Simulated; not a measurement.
## Collinear magnetic orders of GdNi2B2C

Aim: find out whether GdNi2B2C carries moments, and which collinear order costs least.

Calculated with an electronic-structure code; PBEsol with U = 6 eV on Gd f; plane-wave spin-polarised DFT, collinear, default PAW files, self-consistent single point.

## 1. The structure

Symmetry: I4/mmm, No. 139, tetragonal system. Conventional cell: a = 3.585 Å, b = 3.585 Å, c = 10.292 Å, α = 90.00°, β = 90.00°, γ = 90.00°. Nearest to Gd lie 4 C at 2.54 Å and 8 B at 2.94 Å. Nearest to Ni lie 4 B at 2.09 Å. Nearest to B lie 1 C at 1.50 Å and 4 Ni at 2.09 Å and 4 Gd at 2.94 Å. Nearest to C lie 2 B at 1.50 Å and 4 Gd at 2.54 Å. Farther neighbours are not listed.

## 2. Start 1: ferro +++

The first start has every moment pointing the same way.

File input.yaml:

```yaml
crystal:
  lattice:
    - [-1.792661, 1.792661, 5.146227]
    - [1.792661, -1.792661, 5.146227]
    - [1.792661, 1.792661, -5.146227]
  atoms:
    - { symbol: Gd, position: [0.0, 0.0, 0.0], spin: 7.0 }
    - { symbol: Ni, position: [0.75, 0.25, 0.5], spin: 1.0 }
    - { symbol: Ni, position: [0.25, 0.75, 0.5], spin: 1.0 }
    - { symbol: B, position: [0.354715, 0.354715, 0.0] }
    - { symbol: B, position: [0.645285, 0.645285, 0.0] }
    - { symbol: C, position: [0.5, 0.5, 0.0] }
magnetization:
  spin_polarized: true
kpoints:
  mp_grid: { grid: [14, 14, 14] }
hamiltonian:
  xc: pbesol
  hubbard:
    sites: [{ species: Gd, l: f, u_eff: 6.0 }]
    projectors: ortho-atomic
scf:
  occupations: { method: fermi_dirac, width: 0.1 }
checkpoint:
  write: ground.run
  compress: false
  write_wavefunctions: false
  write_every: 100000
```

Command:

```console
$ dft run input.yaml --threads 4 --pin off --max-ram 8192MiB --backend cpu --events-out ev --progress --plain --runs-dir out
```

Numbers of over 12 decimals in the logs are rounded to 6 here.

The program printed:

```text
basis.fft_grid_basis auto: the FFT boxes are laid along the combinations [[1, 0, 1], [0, 1, 1], [0, 0, 1]] of the cell's own vectors, 3.585, 3.585 and 5.737 Å long. The dense box has 24×24×40 points. Along the cell's own vectors, as sized, it would have 40×40×40, 2.78 times as many. Of the 16 symmetry operations that the crystal satisfies within crystal.symmetry.tolerance (time reversal apart; of a slab, those that k [...]
Engine: dft, aarch64-unknown-linux-gnu
Pseudopotentials: kind: paw
Pseudopotential: Gd, paw, valence charge 18, recommended cutoff 420 eV (normal), Gd.paw
Pseudopotential: Ni, paw, valence charge 18, recommended cutoff 420 eV (normal), Ni.paw
Pseudopotential: B, paw, valence charge 3, recommended cutoff 420 eV (normal), B.paw
Pseudopotential: C, paw, valence charge 4, recommended cutoff 420 eV (normal), C.paw
Functional definition: PBEsol
  exchange = pbesol_x
  correlation = pbesol_c
Crystal: 6 atoms, lattice volume = 66.152 Å³
Basis set: ecut = 420 eV, 1281 PW (Γ), FFT grids on a1+a3, a2+a3, a3
Bands: 46, of which v1, the nominal top of the filled ones, is band 32 counted from 1 (31 counted from 0)
Symmetry: 16 space group operations
Space group: I4/mmm (ITA 139), of the structure as read, at distance tolerance 4.0e-5 Å
Magnetic group: BNS 139.531 (UNI 1191), of the structure as read, at distance tolerance 4.0e-5 Å
k-points: 244 of 2744
Non-local potential: Gd, projectors of the file, l = 0: 3, l = 1: 2, l = 2: 2, l = 3: 3
Non-local potential: Ni, projectors of the file, l = 0: 3, l = 1: 2, l = 2: 3, l = 3: 1
Non-local potential: B, projectors of the file, l = 0: 2, l = 1: 2, l = 2: 1
Non-local potential: C, projectors of the file, l = 0: 2, l = 1: 2, l = 2: 1
PAW form: soft (Blöchl's): semilocal exchange-correlation on the pseudo side does not see the compensation charge
PAW frozen core: Gd, regenerated for the run's functional, and the local potential with it (the file was generated under x = pbe(κ = 0.804, μ = 0.219515), c = pbe(β = 0.066725))
PAW frozen core: Ni, regenerated for the run's functional, and the local potential with it (the file was generated under x = pbe(κ = 0.804, μ = 0.219515), c = pbe(β = 0.066725))
PAW frozen core: B, regenerated for the run's functional, and the local potential with it (the file was generated under x = pbe(κ = 0.804, μ = 0.219515), c = pbe(β = 0.066725))
PAW frozen core: C, regenerated for the run's functional, and the local potential with it (the file was generated under x = pbe(κ = 0.804, μ = 0.219515), c = pbe(β = 0.066725))
PAW one-centre angular grid: Gd, 590 points (default); XC on 64 Gauss nodes
PAW one-centre angular grid: Ni, 590 points (default); XC on 64 Gauss nodes
PAW one-centre angular grid: B, 110 points (default); XC on 64 Gauss nodes
PAW one-centre angular grid: C, 110 points (default); XC on 64 Gauss nodes
Initial density: superposition of atomic densities (chi_scale 0.1, normalization cell, long waves kept (reshape's long-wave potential 0.02 eV rms))
Starting moments: Σ|m| = 2 μB on 2 of 6 sites
Initial wavefunctions: pseudopotential atomic-orbital guess
Functional: x = pbesol(κ = 0.804, μ = 0.123457), c = pbesol(β = 0.046)
SCF iter   1: F=—  HF=-21395.053105 eV  |F-HF|=—  |Δ(HF+E_count)|=         —  Δρ=1.43e-1 (↑1.43e-1 ↓8.74e-2)  dr2=3.14e1  dr2_m=9.74e-1  M=7.846 μB ∫|m|=8.142 μB  β_m=0.30  ethr=3.10e-3  ⟨swp⟩=5.7  Hψ=80020  notcnv=0  defer=211
preconditioner: auto → Kerker (q_TF=auto, 2.713 Å⁻¹)  [metal: Δε(μ)=0.003 eV  Ē_g=11.175 eV  σ=0.100 eV  W_gap=0.01  n_scr=24 (ndim 8)  ℏωp=31.0 eV  f_vac=0.000  D(μ)=3.05/eV (n_scr^D=32)]
spin=Collinear: Kerker preconditioning applied to the charge; magnetization (m = ρ↑ − ρ↓) channel mixes plain (no charge-response kernel on spin).
SCF iter   2: F=—  HF=-21393.761902 eV  |F-HF|=—  |Δ(HF+E_count)|=    1.29e0  Δρ=1.29e-1 (↑3.91e-2 ↓1.29e-1)  dr2=1.05e1  dr2_m=1.72e0  M=7.377 μB ∫|m|=7.552 μB  β_m=0.26  ethr=3.10e-3  ⟨swp⟩=3.3  Hψ=51990  notcnv=0  defer=1
SCF iter   3: F=—  HF=-21392.735583 eV  |F-HF|=—  |Δ(HF+E_count)|=    1.03e0  Δρ=4.78e-2 (↑3.69e-2 ↓4.78e-2)  dr2=1.28e0  dr2_m=8.60e-1  M=7.548 μB ∫|m|=7.764 μB  β_m=0.24  ethr=3.10e-3  ⟨swp⟩=2.6  Hψ=47363  notcnv=0
SCF iter   4: F=—  HF=-21392.862575 eV  |F-HF|=—  |Δ(HF+E_count)|=   1.27e-1  Δρ=3.85e-2 (↑1.97e-2 ↓3.85e-2)  dr2=5.18e-1  dr2_m=4.31e-1  M=7.447 μB ∫|m|=7.641 μB  β_m=0.45  ethr=2.01e-3  ⟨swp⟩=2.0  Hψ=29412  notcnv=0
SCF iter   5: F=—  HF=-21392.906350 eV  |F-HF|=—  |Δ(HF+E_count)|=   4.38e-2  Δρ=9.34e-3 (↑9.34e-3 ↓5.77e-3)  dr2=9.25e-3  dr2_m=3.30e-2  M=7.272 μB ∫|m|=7.438 μB  β_m=0.74  ethr=8.10e-4  ⟨swp⟩=3.0  Hψ=41499  notcnv=0
SCF iter   6: F=—  HF=-21392.918744 eV  |F-HF|=—  |Δ(HF+E_count)|=   1.24e-2  Δρ=4.13e-3 (↑4.13e-3 ↓2.39e-3)  dr2=3.88e-3  dr2_m=5.82e-3  M=7.201 μB ∫|m|=7.338 μB  β_m=0.80  ethr=1.45e-5  ⟨swp⟩=2.0  Hψ=42677  notcnv=0
SCF iter   7: F=—  HF=-21392.920580 eV  |F-HF|=—  |Δ(HF+E_count)|=   1.84e-3  Δρ=1.91e-3 (↑1.91e-3 ↓8.54e-4)  dr2=3.71e-3  dr2_m=5.01e-4  M=7.157 μB ∫|m|=7.277 μB  β_m=0.84  ethr=6.06e-6  ⟨swp⟩=2.0  Hψ=37251  notcnv=0
SCF iter   8: F=—  HF=-21392.920414 eV  |F-HF|=—  |Δ(HF+E_count)|=   1.66e-4  Δρ=8.59e-4 (↑4.28e-4 ↓8.59e-4)  dr2=5.44e-4  dr2_m=7.40e-5  M=7.143 μB ∫|m|=7.256 μB  β_m=0.92  ethr=5.80e-6  ⟨swp⟩=2.0  Hψ=29013  notcnv=0
SCF iter   9: F=—  HF=-21392.920414 eV  |F-HF|=—  |Δ(HF+E_count)|=   7.13e-7  Δρ=6.83e-4 (↑3.63e-4 ↓6.83e-4)  dr2=4.99e-4  dr2_m=1.76e-5  M=7.138 μB ∫|m|=7.249 μB  β_m=0.96  ethr=8.50e-7  ⟨swp⟩=2.0  Hψ=28292  notcnv=0
Initial density: handed on by an earlier stage of this run
Starting moments: Σ|m| = 2 μB on 2 of 6 sites; this step starts from the density that it was given
iter 1 solved again at ethr=7.83e-7 eV; its pass at ethr=1.56e-6 eV (dr2=5.01e-4 eV) is discarded
[...]
iteration 1: the SCF starts in the orbital order of the open f shells that the search before it chose, by its bands or by converging an SCF in each of two, with that order's moments; no other order was found more than 0.2 meV higher (one found slightly lower counts as degenerate)
preconditioner: auto → Kerker (q_TF=auto, 2.713 Å⁻¹)  [metal: Δε(μ)=0.001 eV  Ē_g=11.361 eV  σ=0.100 eV  W_gap=0.00  n_scr=24 (ndim 8)  ℏωp=31.0 eV  f_vac=0.000  D(μ)=2.65/eV (n_scr^D=24)]
spin=Collinear: Kerker preconditioning applied to the charge; magnetization (m = ρ↑ − ρ↓) channel mixes plain (no charge-response kernel on spin).
SCF iter   2: F=—  HF=-21392.924316 eV  |F-HF|=—  |Δ(HF+E_count)|=         —  Δρ=4.49e-3 (↑4.49e-3 ↓4.46e-3)  dr2=4.51e-2  dr2_m=6.52e-7  M=7.138 μB ∫|m|=7.249 μB  β_m=0.30  ethr=7.08e-7  ⟨swp⟩=2.9  Hψ=40704  notcnv=0
Mixer restart at iter 2: flushing history
SCF iter   3: F=—  HF=-21392.921937 eV  |F-HF|=—  |Δ(HF+E_count)|=   2.38e-3  Δρ=2.98e-3 (↑2.74e-3 ↓2.98e-3)  dr2=1.28e-2  dr2_m=9.47e-6  M=7.136 μB ∫|m|=7.245 μB  β_m=0.24  ethr=7.08e-7  ⟨swp⟩=3.0  Hψ=49123  notcnv=0
SCF iter   4: F=—  HF=-21392.920460 eV  |F-HF|=—  |Δ(HF+E_count)|=   1.48e-3  Δρ=2.15e-4 (↑2.15e-4 ↓2.00e-4)  dr2=3.96e-4  dr2_m=2.95e-6  M=7.136 μB ∫|m|=7.247 μB  β_m=0.44  ethr=7.08e-7  ⟨swp⟩=2.2  Hψ=39147  notcnv=0
SCF iter   5: F=—  HF=-21392.920393 eV  |F-HF|=—  |Δ(HF+E_count)|=   6.62e-5  Δρ=2.19e-4 (↑1.29e-4 ↓2.19e-4)  dr2=5.03e-5  dr2_m=1.51e-6  M=7.135 μB ∫|m|=7.246 μB  β_m=0.72  ethr=6.19e-7  ⟨swp⟩=2.0  Hψ=28051  notcnv=0
SCF iter   6: F=—  HF=-21392.920392 eV  |F-HF|=—  |Δ(HF+E_count)|=   1.20e-6  Δρ=1.20e-4 (↑7.62e-5 ↓1.20e-4)  dr2=1.77e-5  dr2_m=3.38e-7  M=7.135 μB ∫|m|=7.245 μB  β_m=0.83  ethr=7.86e-8  ⟨swp⟩=2.2  Hψ=29135  notcnv=0  defer=1
SCF iter   7: F=—  HF=-21392.920390 eV  |F-HF|=—  |Δ(HF+E_count)|=   2.09e-6  Δρ=5.08e-5 (↑5.08e-5 ↓3.15e-5)  dr2=3.71e-6  dr2_m=6.87e-8  M=7.134 μB ∫|m|=7.244 μB  β_m=0.76  ethr=2.76e-8  ⟨swp⟩=2.1  Hψ=29412  notcnv=0  defer=1
SCF iter   8: F=—  HF=-21392.920390 eV  |F-HF|=—  |Δ(HF+E_count)|=   7.53e-8  Δρ=4.56e-5 (↑4.56e-5 ↓3.37e-5)  dr2=3.33e-6  dr2_m=2.21e-8  M=7.134 μB ∫|m|=7.244 μB  β_m=0.88  ethr=5.80e-9  ⟨swp⟩=1.5  Hψ=24365  notcnv=0  defer=1
SCF iter   9: F=—  HF=-21392.920390 eV  |F-HF|=—  |Δ(HF+E_count)|=   2.41e-7  Δρ=6.41e-6 (↑6.41e-6 ↓2.70e-6)  dr2=5.43e-8  dr2_m=3.27e-9  M=7.134 μB ∫|m|=7.244 μB  β_m=0.81  ethr=5.21e-9  ⟨swp⟩=1.0  Hψ=22097  notcnv=0  defer=1
SCF iter  10: F=-21392.920390 eV  HF=-21392.920390 eV  |F-HF|=2.33e-8  |Δ(HF+E_count)|=   6.72e-9  Δρ=4.25e-6 (↑2.43e-6 ↓4.25e-6)  dr2=2.72e-8  dr2_m=5.40e-10  M=7.134 μB ∫|m|=7.244 μB  ethr=8.48e-11  ⟨swp⟩=1.7  Hψ=61128  notcnv=0
SCF 1 converged in 10 iterations: F = -21392.920390 eV  dr2 = 2.72e-8
  greatest PAW one-centre occupation: 1.001 electrons in one spin orbital (limit 2), on the Ni atom at site 2 (counted from 0), in its partial waves of l = 1
SCF converged after 19 iterations (9 of them in the search for the orbital order of the open f shells)
Magnetization: 7.1343 μB (35.5671 up, 28.4329 down)
Absolute magnetization: 7.2449 μB (∫|ρ↑−ρ↓|, with the PAW one-centre terms)
Spin contamination: 0.0953 ħ² per cell (⟨S²⟩ above its minimum at these occupations)
Per-site moments (μB) at R_I (Å): [(6.946636, 1.045772), (0.018950, 0.862828), (0.018950, 0.862828), (-0.0027342, 0.616827), (-0.0027342, 0.616827), (-0.022747, 0.616827)]
Free energy (F): -21392.920390 eV
Harris-Foulkes:  -21392.920390 eV  (|F-HF|=2.33e-8)
Internal energy: -21392.835408 eV  (E = F + TS)
E sigma→0 (E₀):  -21392.877899 eV
Entropy (-TS):   -0.084982 eV (-14.164 meV/atom)
Fermi energy:    15.432969 eV
--- Per-component energies (eV) ---
  E_band       = -590.649798
  E_kinetic    = 1161.882728
  E_local      = -10498.874107  (includes V_loc(G=0)·N_el)
  E_nonlocal   = 1606.487797
  E_hartree    = 4465.811689
  E_xc         = -516.480434
  E_vxc        = -612.107802  (∫ρ·V_xc dr)
  E_hubbard    = 0.154224  (on-site DFT+U / exact-exchange correction)
  E_vhub       = -20.792553  (the Hubbard potential's part of the band-sum identity)
  E_paw        = -9778.673636  (= ΣΔE_a)
  E_vpaw       = -1158.851179  (= ΣTr[D̂ρ^β])
  E_aug_tail   = 0.000984  (compensation charges beyond the density's cutoff)
  E_ewald      = -7834.250923
  E_core_change = 1.106271  (= ΣΔE_core)
  E_smearing   = -0.084982  (= −TS)
  E_closure    = 0.000000  (closes the sum)
  Σ components = -21392.920390   (vs F -21392.920390, Δ=0.00e0)
Occupation matrices written to <dir>
```

Elapsed: 62 s, on 4 threads of Arm Neoverse V2, shared host; peak memory 1.5 GiB; 3.7 min of CPU time.

The column dr2 measures how far the density is from self-consistency, as an energy; F and HF (Harris–Foulkes) agree once it is small.

Site moment by atom:

```tsv
atom	site moment (μB)
Gd1	6.95
Ni2	0.02
Ni3	0.02
B4	0.00
B5	0.00
C6	-0.02
```

The run ends ferromagnetic, with moments up to 6.95 μB; some typed moments fell under 0.15 μB.

## 3. Order 2, typed as ferri ++−

Now an order with opposed moments, at the same cutoff and smearing.

input.yaml: that of step 2 with these lines changed.

```diff
@@ -8,3 +8,3 @@
     - { symbol: Ni, position: [0.75, 0.25, 0.5], spin: 1.0 }
-    - { symbol: Ni, position: [0.25, 0.75, 0.5], spin: 1.0 }
+    - { symbol: Ni, position: [0.25, 0.75, 0.5], spin: -1.0 }
     - { symbol: B, position: [0.354715, 0.354715, 0.0] }
@@ -28 +28,6 @@
   write_every: 100000
+output:
+  write_density: true
+  write_potential: true
+  elf: true
+  volumetric_format: npy
```

The program printed:

```text
[...]
Crystal: 6 atoms, lattice volume = 66.152 Å³
Basis set: ecut = 420 eV, 1281 PW (Γ)
Bands: 46, of which v1, the nominal top of the filled ones, is band 32 counted from 1 (31 counted from 0)
Symmetry: 8 space group operations
[...]
k-points: 244 of 2744 (time reversal used)
[...]
Starting moments: Σ|m| = 2 μB on 2 of 6 sites
[...]
SCF iter   1: F=—  HF=-21395.099399 eV  |F-HF|=—  |Δ(HF+E_count)|=         —  Δρ=1.19e-1 (↑1.16e-1 ↓1.19e-1)  dr2=3.17e1  dr2_m=7.88e-1  M=6.962 μB ∫|m|=8.215 μB  β_m=0.30  ethr=3.10e-3  ⟨swp⟩=5.7  Hψ=80012  notcnv=0  defer=214
[...]
SCF iter  10: F=-21392.920393 eV  HF=-21392.920393 eV  |F-HF|=2.35e-8  |Δ(HF+E_count)|=   7.56e-8  Δρ=3.65e-6 (↑3.65e-6 ↓2.53e-6)  dr2=2.61e-8  dr2_m=5.87e-10  M=7.134 μB ∫|m|=7.244 μB  ethr=1.56e-10  ⟨swp⟩=2.1  Hψ=62470  notcnv=0
SCF 1 converged in 10 iterations: F = -21392.920393 eV  dr2 = 2.61e-8
[...]
the search or the solves at the SCF's close seem to have found levels that the self-consistency loop had missed (the run counts 1). By its estimate they hold under 1e-12 electrons; where the run keeps them, the occupations were computed again with them
SCF converged after 19 iterations (9 of them in the search for the orbital order of the open f shells)
Magnetization: 7.1342 μB (35.5671 up, 28.4329 down)
Absolute magnetization: 7.2449 μB (∫|ρ↑−ρ↓|, with the PAW one-centre terms)
[...]
Per-site moments (μB) at R_I (Å): [(6.946636, 1.045772), (0.018928, 0.862828), (0.018927, 0.862828), (-0.00273391, 0.616827), (-0.00273391, 0.616827), (-0.022744, 0.616827)]
Free energy (F): -21392.920393 eV
[...]
Internal energy: -21392.835410 eV  (E = F + TS)
E sigma→0 (E₀):  -21392.877902 eV
Entropy (-TS):   -0.084983 eV (-14.164 meV/atom)
Fermi energy:    15.432978 eV
[...]
--- Band table (eV; the first three rows and the last of 488) ---
  k-point 0 ↑: bands = [... 28 lower, 13.0722, 13.7092, 14.2409, 14.5046, 14.5046, 14.5252, 14.5370, 14.5370, ... 10 higher]
  k-point 1 ↑: bands = [... 28 lower, 13.0839, 13.6736, 13.9610, 14.1139, 14.2149, 14.2378, 14.4493, 15.0540, ... 10 higher]
  k-point 2 ↑: bands = [... 28 lower, 13.0446, 13.5458, 13.6137, 13.6949, 13.9527, 14.0815, 14.3453, 15.2344, ... 10 higher]
  k-point 243 ↓: bands = [... 28 lower, 16.0334, 17.3059, 17.3059, 18.2569, 18.2569, 18.7803, 19.0367, 19.0590, ... 10 higher]
Occupation matrices written to <dir>
```

Run time: 2.2 min. Hardware: 4 threads; peak memory 1.7 GiB; 7.5 min of CPU time.

Site moment by atom:

```tsv
atom	site moment (μB)
Gd1	6.95
Ni2	0.02
Ni3	0.02
B4	0.00
B5	0.00
C6	-0.02
```

The run ends ferromagnetic, with moments up to 6.95 μB; some typed moments fell under 0.15 μB.

Spin density in the ac plane of the conventional cell at fractional y = 0.000, with atoms of Gd and Ni and B and C within 0.2 Å of it.

Ten even steps from '_' (0 e/Å³) to '@' (13 e/Å³), each cell a mean:
```
##==..__________________::++
..__________________________
____________________________
____________________________
____________________________
____________________________
____________________________
____________________________
____________________________
____________________________
____________________________
____________________________
____________________________
____________________________
____________________________
____________________________
____________________________
____________________________
____________________________
____________________________
____________________________
____________________________
::..______________________::
@@**::__________________--%%
```
Columns run along a (3.6 Å), rows up along c (10.3 Å), edges of the conventional cell, whose origin can differ from the input's. Atoms in or near the plane, at fractional coordinates: Gd at (0.00, 0.00), Ni at (0.50, 0.75), Ni at (0.50, 0.25), B at (0.00, 0.35), B at (0.00, 0.65), C at (0.00, 0.50).

Valence density in the ac plane of the conventional cell at fractional y = 0.000, with atoms of Gd and Ni and B and C within 0.2 Å of it. It is the smooth field of the valence electrons, not physical close to the nuclei.

Values in e/Å³, 24 rows by 14 columns, each cell a mean:
```
10  8  4  2  0  0  0  0  0  0  1  2  6  9
 3  2  1  1  0  0  0  0  0  0  0  1  2  3
 0  0  0  0  0  0  0  0  0  0  0  0  0  0
 0  0  0  0  0  0  0  1  0  0  0  0  0  0
 0  0  0  0  1  2  5  7  4  1  0  0  0  0
 0  0  0  0  2 10 30 43 23  5  1  0  0  0
 0  0  0  1  1  7 20 28 15  4  1  0  0  0
 1  1  1  1  1  1  2  2  2  1  1  1  1  1
 0  1  1  0  0  0  0  0  0  0  0  0  1  1
 1  1  1  0  0  0  0  0  0  0  0  0  1  1
 2  1  1  0  0  0  0  0  0  0  0  1  1  2
 2  2  1  1  0  0  0  0  0  0  0  1  1  2
 2  2  1  1  0  0  0  0  0  0  0  1  1  2
 1  1  1  0  0  0  0  0  0  0  0  1  1  1
 1  1  1  0  0  0  0  0  0  0  0  0  1  1
 0  1  1  0  0  0  0  1  0  0  0  1  1  1
 1  1  1  1  1  2  5  7  4  1  1  1  1  1
 0  0  0  1  2 10 30 43 22  5  1  0  0  0
 0  0  0  0  1  7 20 28 15  3  1  0  0  0
 0  0  0  0  0  1  2  2  1  1  0  0  0  0
 0  0  0  0  0  0  0  0  0  0  0  0  0  0
 1  1  0  0  0  0  0  0  0  0  0  0  1  1
 6  4  2  1  0  0  0  0  0  0  0  1  3  5
12 10  5  2  1  0  0  0  0  0  1  3  7 11
```
Columns run along a (3.6 Å), rows up along c (10.3 Å), edges of the conventional cell, whose origin can differ from the input's. Atoms in or near the plane, at fractional coordinates: Gd at (0.00, 0.00), Ni at (0.50, 0.75), Ni at (0.50, 0.25), B at (0.00, 0.35), B at (0.00, 0.65), C at (0.00, 0.50).

ELF in the ac plane of the conventional cell at fractional y = 0.000, with atoms of Gd and Ni and B and C within 0.2 Å of it. It is the smooth field of the valence electrons, not physical close to the nuclei.

Values, 24 rows by 14 columns, each cell a mean:
```
0.58 0.72 0.81 0.65 0.31 0.09 0.08 0.09 0.07 0.13 0.44 0.74 0.81 0.69
0.75 0.72 0.60 0.36 0.14 0.09 0.11 0.12 0.10 0.09 0.20 0.45 0.66 0.74
0.32 0.28 0.19 0.14 0.13 0.16 0.19 0.19 0.18 0.15 0.12 0.14 0.22 0.30
0.13 0.14 0.16 0.18 0.19 0.20 0.21 0.22 0.21 0.19 0.19 0.18 0.15 0.13
0.22 0.22 0.21 0.17 0.18 0.25 0.32 0.35 0.30 0.21 0.17 0.19 0.22 0.22
0.40 0.38 0.28 0.19 0.22 0.37 0.54 0.60 0.48 0.30 0.20 0.21 0.33 0.39
0.58 0.59 0.52 0.32 0.25 0.33 0.46 0.52 0.42 0.29 0.26 0.39 0.56 0.57
0.25 0.39 0.61 0.55 0.33 0.24 0.26 0.27 0.25 0.26 0.40 0.60 0.54 0.32
0.07 0.18 0.44 0.54 0.42 0.27 0.22 0.21 0.23 0.31 0.47 0.54 0.33 0.13
0.62 0.62 0.63 0.54 0.40 0.25 0.19 0.17 0.20 0.30 0.45 0.59 0.63 0.63
0.77 0.78 0.78 0.67 0.48 0.25 0.14 0.11 0.16 0.33 0.55 0.72 0.78 0.77
0.21 0.43 0.70 0.72 0.57 0.29 0.13 0.09 0.17 0.40 0.64 0.74 0.61 0.34
0.42 0.57 0.73 0.71 0.54 0.28 0.13 0.10 0.16 0.37 0.62 0.74 0.69 0.52
0.83 0.80 0.76 0.62 0.43 0.25 0.15 0.13 0.17 0.30 0.50 0.68 0.78 0.81
0.35 0.42 0.52 0.52 0.40 0.27 0.21 0.20 0.22 0.31 0.45 0.54 0.47 0.38
0.06 0.19 0.48 0.56 0.40 0.25 0.22 0.22 0.22 0.29 0.47 0.58 0.37 0.13
0.42 0.52 0.62 0.47 0.29 0.27 0.32 0.35 0.30 0.25 0.34 0.55 0.61 0.48
0.54 0.52 0.41 0.26 0.24 0.37 0.53 0.60 0.48 0.31 0.23 0.29 0.47 0.53
0.31 0.30 0.24 0.17 0.20 0.33 0.46 0.52 0.42 0.27 0.18 0.19 0.27 0.31
0.18 0.19 0.20 0.19 0.18 0.21 0.25 0.27 0.24 0.20 0.18 0.19 0.20 0.18
0.14 0.14 0.13 0.16 0.18 0.20 0.21 0.21 0.20 0.19 0.17 0.15 0.14 0.15
0.52 0.46 0.31 0.17 0.10 0.13 0.16 0.17 0.15 0.12 0.12 0.23 0.38 0.49
0.77 0.79 0.73 0.50 0.20 0.08 0.09 0.10 0.08 0.10 0.30 0.59 0.77 0.77
0.37 0.67 0.82 0.70 0.35 0.10 0.07 0.08 0.07 0.16 0.50 0.78 0.79 0.55
```
Columns run along a (3.6 Å), rows up along c (10.3 Å), edges of the conventional cell, whose origin can differ from the input's. Atoms in or near the plane, at fractional coordinates: Gd at (0.00, 0.00), Ni at (0.50, 0.75), Ni at (0.50, 0.25), B at (0.00, 0.35), B at (0.00, 0.65), C at (0.00, 0.50).

(Part 1 of 2 ends here.)

[Logs and program files are shortened in this print: banners, set-up blocks, solver, clock and traceback lines can be left out without a mark of their own.]

[Logs are printed without paths, hosts, clocks, repeated set-up lines and the standing remarks that a program may print on its own settings, such as how far it seeks lower states.]

[Hosts, paths, dates, database ids (printed as entryN), source tags and the programs' standing remarks are cut or masked in the printed files.]

[Where a cell is said to come from a database of computed structures, the database is the Materials Project.]
